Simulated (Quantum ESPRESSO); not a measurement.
# Néel temperature of MnPt from two exchange couplings: mean field and the moment expansion of the spin-wave sum

Ordered MnPt serves as a pinning layer in magnetic sensors, where its antiferromagnetic order must survive processing and use well above room temperature. For a model with two computed couplings the Néel temperature can be estimated by hand, if the correlated fluctuations that mean-field theory ignores are brought in term by term. The first attempt below contains an error in that correction; it is found and put right further on. How well the model stands for MnPt itself is a separate question, and it depends strongly on the coupling between the Mn planes, which the computed orders leave open.

## From the response of a moment to the ordering temperature

The Mn moments are treated as classical unit vectors e_i with the energy

E = −Σ J_ij e_i·e_j, over ordered pairs i ≠ j.

No quantum factor is applied, since none is defined for an itinerant moment. Each pair is counted twice, so moment i feels the field 2 Σ_j J_ij e_j. With

J(q) = Σ_R J_R exp(iq·R),

the stable pattern has the wave vector Q at which J(q) is largest. If the average moment is m, the field along it is h = 2mJ(Q).

**Mean field.** Each moment sees only this average field. A classical unit vector in a weak field has the average m = h/(3k_BT), which gives

k_BT_MF = (2/3) J(Q).

**Random-phase approximation.** Now a small transverse field h_x of wave vector q is applied. The average moment is assumed to turn into the direction of the total average field:

e_x = m [h_x + 2J(q)e_x] / [2mJ(Q)].

Solved for e_x, the moment m cancels:

χ(q) = e_x/h_x = 1 / {2[J(Q) − J(q)]}.

Classical fluctuations obey ⟨|e_x(q)|²⟩ = k_BT χ(q). At the transition the three directions are equivalent, so the average over all q must equal 1/3:

k_BT_N = (2/3) / ⟨1/(J(Q) − J(q))⟩ = (2/3) J(Q)/W,

W = ⟨1/(1 − γ)⟩, γ = J(q)/J(Q).

**Moments.** Expanding the fraction gives

W = 1 + ⟨γ⟩ + ⟨γ²⟩ + ⟨γ³⟩ + …

In γⁿ each term carries a phase exp[iq·(R₁ + … + R_n)], and the average over q keeps only those whose steps add to zero. Thus ⟨γⁿ⟩ counts closed walks of n steps, weighted by the couplings. One step cannot close, so ⟨γ⟩ = 0. Two steps close by going out and back:

⟨γ²⟩ = Σ zJ²/J(Q)².

Three steps need a triangle of bonds.

## The couplings and the first attempt

| quantity | symbol | value | unit | origin |
| --- | --- | --- | --- | --- |

Constants: k_B = 8.6173×10⁻⁵ eV/K.

Mn–Mn couplings, E = −Σ over ordered pairs i ≠ j of J_ij e_i·e_j (unit vectors, each pair counted twice, J > 0 parallel); σ is the sum of cos(angle between the two moments) over the shell in the ordered pattern (computed: Quantum ESPRESSO, LDA, smearing 0.1 eV, couplings fitted to total energies of 3 collinear orders):

| shell | distance (Å) | neighbours z | J (meV) | σ |
| --- | --- | --- | --- | --- |
| 1 | 2.820 | 4 | −42.15 | −4 |
| 2 | 3.660 | 2 | −15.69 | −2 |

The distances only label the shells and enter no step; the in-plane one is slightly shorter than the Mn–Mn spacing in the computed cells. For these couplings J(q) is largest at Q = (1/2, 1/2, 1/2), a pattern that was not among the computed orders. Every Mn is then antiparallel to its neighbours in both shells:

J(Q) = (−4) × (−42.15) + (−2) × (−15.69) = 200.0 meV

T_MF = 2 × 200.0×10⁻³ eV / (3 × 8.6173×10⁻⁵ eV/K) = 1547 K

For the second moment, 4 × (−42.15)² = 7106 meV² and 2 × (−15.69)² = 492.4 meV², so

⟨γ²⟩ = (7106 + 492.4)/200.0² = 0.190.

The correction to the mean-field value is then the factor 1 + ⟨γ²⟩:

T₂ = 1547 K × (1 + 0.190) = 1841 K.

## A temperature on the wrong side

This lies above the mean-field value, which cannot be right. The function 1/(1 − γ) is convex, so its average is at least its value at the average γ. As ⟨γ⟩ = 0, W is at least 1, and fluctuations can only lower the ordering temperature.

The second moment itself is sound. The fault is in its use: W measures how strongly the moments fluctuate at a given temperature, and it stands in the denominator. Stronger fluctuations exhaust the fixed length of the moment at a lower temperature. The mean-field value must therefore be divided:

T₂ = 1547 K / (1 + 0.190) = 1300 K.

## Third order and the long tail

Both kinds of bond connect opposite sublattices, so no walk with an odd number of steps can close. The mean of γ³ over a 12×12×12 mesh of q confirms ⟨γ³⟩ = 0, and

T₃ = 1547 K / (1 + 0.190 + 0) = 1300 K.

The next term is the fourth. Of the closed four-step walks, 36 stay in the plane, 6 stay on the c axis and 48 combine an out-and-back pair of each kind:

⟨γ⁴⟩ = [36J₁⁴ + 48J₁²J₂² + 6J₂⁴]/J(Q)⁴ = 0.0844,

which is also the mean of γ⁴ over the same mesh.

For long walks only the regions where |γ| is close to 1 matter. Near Q, with k the phase shift per lattice step, γ ≈ 1 − Σ a_αk_α², hence γⁿ ≈ exp(−nΣ a_αk_α²), and this region contributes

(2π)⁻³ ∫ exp(−nΣ a_αk_α²) d³k = (2π)⁻³ (π/n)^(3/2) / √(a_x a_y a_z).

The region near q = 0, where γ ≈ −1, doubles the even terms and cancels the odd ones. The even terms thus fall only as n^(−3/2).

Applying this law from the fourth term onward gives ⟨γ⁴⟩ Σ (4/n)^(3/2) over n = 4, 6, 8, … The sum can be added directly up to an even n = M, with the remainder close to 8/√(M + 1); for M = 24 that remainder is 1.6. The total is 4.56, and

T_tail = 1547 K / (1 + 0.190 + 0 + 0.0844 × 4.56) = 982.3 K.

## Against the full sum and the measurement

| quantity | by hand | reference | unit | hand value less reference |
| --- | --- | --- | --- | --- |
| Néel temperature, mean field | 1547 | 964 (a) | K | +583 (+60 %) |
| Néel temperature, second moment | 1300 | 964 (a) | K | +336 (+35 %) |
| Néel temperature, with the tail | 982.3 | 964 (a) | K | +18 (+1.9 %) |
| Néel temperature | 982.3 | 970 (b) | K | +12 (+1.3 %) |

(a) Full calculation: RPA sum with the same couplings on displaced 12³ and 24³ meshes, extrapolated in 1/N.

(b) Measured: "Crystal and magnetic structure of antiferromagnetic Mn$_{2}$PtPd" (2020, arXiv:2003.11569); reported in earlier literature; literature value quoted for comparison; sample details not given.

The full random-phase sum uses the same couplings, so it tests the series alone. Mean field is 60 % too high. Second and third order coincide and are still 35 % too high, because the terms beyond them together outweigh the second moment.

With the tail the excess is 1.9 %. The moments up to the fourth are exact for these couplings, so this remainder must come from the later terms: they sum to slightly more than a law for long walks, applied from only four steps, allows.

The measured 970 K is a literature value quoted in a paper on Mn₂PtPd, without sample details. Second and third order exceed it by 34 %, the estimate with the tail by 1.3 %. That last agreement is closer than the method warrants. The random-phase approximation itself lies several per cent below the exact classical transition on simple lattices, and the couplings are less certain still: the fitted J₂ stacks the planes the opposite way to the order reported for MnPt. The closeness to the measured value therefore does not confirm the couplings.

## What limits the accuracy

The two couplings limit the result in different ways. J₁ supplies more than four fifths of J(Q) and so sets the scale. If both couplings change by a common factor, W stays fixed and every temperature changes by that factor. A common error of 20 %, taken as an example, would mean about 200 K.

J₂ is the less secure input, and it matters more than its share of J(Q) suggests, because it alone ties the planes together. If J₂ is halved, J(Q) loses only the fraction 15.69 / 200.0 = 0.078. But the even moments grow, since their numerators come mostly from J₁ and shrink less than the powers of J(Q) below them. W rises, and the temperature falls by more than J(Q) does. Without any J₂, γ no longer depends on the phase along c. The even terms then fall only as 1/n, their sum grows without bound, and the random-phase temperature goes to zero. The tail estimate cannot show this, since it assumes n^(−3/2) from the fourth term onward.

The mapping leaves just this coupling in doubt. Its three orders were the ferromagnet, checkerboard planes with parallel moments along c, and ferromagnetic planes that alternate along c. The fit therefore reads J₁ from the change to checkerboard planes, but J₂ from the stacking of ferromagnetic planes. Suppose each Mn also has a coupling J_d to the eight neighbours that lie one step along a or b and one step along c. Between ferromagnetic planes the stacking depends on J₂ + 4J_d, and the fit reads this sum as J₂. Between checkerboard planes these eight neighbours count with the opposite sign, so the stacking depends on J₂ − 4J_d. The two differ by 8J_d, so a J_d of about −2 meV would be enough to cancel the fitted J₂ between checkerboard planes.

The same three orders leave two further gaps. Mn neighbours across the diagonal of a square in the plane are parallel in all of them, so their coupling drops out of every energy difference and is simply taken as zero here. Such a coupling would change J(Q). It would also form triangles with two J₁ bonds, so that ⟨γ³⟩ would no longer vanish. Besides, Pt carries a small moment in the ferromagnet but practically none in the other two orders. Both couplings are read against the ferromagnet, so the energy of this Pt moment is counted as Mn–Mn coupling.

The stacking shows that the fitted J₂ does not hold between checkerboard planes. The order usually reported for MnPt, which is also the lowest of the three computed ones, has checkerboard planes with Mn moments parallel along c, whereas the fitted J₂ makes them antiparallel. The temperature cannot reveal the wrong sign: with two shells, J(Q) = 4|J₁| + 2|J₂| and the even moments do not depend on the sign of J₂. It does depend on the size of J₂, and between checkerboard planes that size is unknown. The 982.3 K is thus the result of the two-coupling model, not a prediction for MnPt that is good to a few per cent. The energy of the pattern with Q = (1/2, 1/2, 1/2), compared with that of the lowest computed order, would give the missing stacking coupling directly.

Wall times in the study that this comes from, which may hold more runs than are used here (MnPt, cutoff 544.2 eV), all on 4 MPI ranks of Arm Neoverse V2, shared host:

| program | run | level | atoms | k-mesh | runs | wall time |
| --- | --- | --- | --- | --- | --- | --- |
| Quantum ESPRESSO's pw.x | SCF | LDA, spin-polarised | 2 | 10×10×10 | 1 | 22 s |
| Quantum ESPRESSO's pw.x | SCF | LDA, spin-polarised | 4 | 5×10×10 | 2 | 49 s each |
| Quantum ESPRESSO's pw.x | SCF | LDA, spin-polarised | 4 | 10×10×5 | 1 | 42 s |
| Quantum ESPRESSO's pw.x | SCF | LDA | 2 | 10×10×10 | 1 | 10 s |
| Quantum ESPRESSO's projwfc.x | projections | LDA, spin-polarised | 4 | 5×10×10 | 1 | 3 s |

Each time is that of one step. Some steps read the files of earlier runs, which need not all be listed here.

[Starting structures of one or more of these runs were taken from the Crystallography Open Database.]

[This study's Quantum ESPRESSO runs used version 7.5.]
